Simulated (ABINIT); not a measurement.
Two runs on BiTeI (P3m1).

The structure is trigonal, space group P3m1 (No. 156). The conventional cell has a = 4.339 Å, b = 4.339 Å, c = 6.854 Å, α = 90.00°, β = 90.00°, γ = 120.00°. Nearest to Bi lie 3 Te at 3.02 Å and 3 I at 3.25 Å. Nearest to Te lie 3 Bi at 3.02 Å. Nearest to I lie 3 Bi at 3.25 Å. Farther neighbours and most contacts between anions are not listed.

```xyz
3
Lattice="4.3390 0.0000 0.0000 -2.1695 3.7577 0.0000 0.0000 0.0000 6.8540" Properties=species:S:1:pos:R:3 pbc="T T T"
Bi    0.0000    0.0000    6.3128
Te    2.1695    1.2526    4.6261
I     0.0000    2.5051    1.5305
```

 The runs that relaxed it are not among those shown. Spin-orbit coupling is left out unless a run names it.

The first (ABINIT, G0W0 on LDA, norm-conserving files, 3×3×2 mesh, 228 bands, screening to 130.6 eV, Godby-Needs plasmon pole) moved the gap on the mesh from 1.12 eV to 1.58 eV.

Q: What gap does the second give (ABINIT, evGW0 on LDA, norm-conserving files, 3×3×2 mesh, 228 bands, screening to 130.6 eV, Godby-Needs plasmon pole, carried to self-consistency)?

1.63 eV, that is +0.06 eV from the first. Updating the levels in G widens the gap a little.

The 3×3×2 mesh is coarse for this cell, which bears on the long-range parts of exchange and screening.

Where an edge is built on 6p states of lead, bismuth or thallium, scalar-relativistic gaps usually stand too wide, by a few tenths to over one eV.

Wall times in the study that this comes from, which may hold more runs than are used here (ABINIT, LDA, BiTeI, 3 atoms, cutoff 34 Ha), all on 8 MPI ranks of Arm Neoverse V1, shared host:

| run | k-mesh | bands | screening cutoff | frequencies | runs | wall time |
| --- | --- | --- | --- | --- | --- | --- |
| SCF | 6×6×4 | – | – | – | 1 | 29 s |
| states at fixed density | 3×3×2 | 250 | – | – | 1 | 92 s |
| screening | 3×3×2 | 228 | 4.8 Ha | plasmon pole | 1 | 37 s |
| G0W0 self-energy | 3×3×2 | 228 | 4.8 Ha | plasmon pole | 1 | 18 s |
| evGW0 self-energy, one cycle | 3×3×2 | 228 | 4.8 Ha | plasmon pole | 3 | 2.4 min each |

Each time is that of one step. Some steps read the files of earlier runs, which need not all be listed here.

[Paths, hosts, dates, memory and timing lines, banners, echoed tables and standing remarks are left out of the program output.]

[Logs are printed without paths, hosts, clocks, repeated set-up lines and the standing remarks that a program may print on its own settings, such as how far it seeks lower states.]

[Runs of the session that timed out or met a known fault of the program may be left out.]

[Hosts, paths, dates, database ids (printed as entryN), source tags and the programs' standing remarks are cut or masked in the printed files.]

[G0W0 gaps are taken among the corrected bands and points alone; a level outside them can change the order at an edge.]

[Where the unnamed code stands beside ABINIT at settings called matched, ABINIT's density can come from a denser mesh and the files from another edition; pairs whose starting gaps differed by over 0.03 eV were left out, so agreement reads better than it is.]
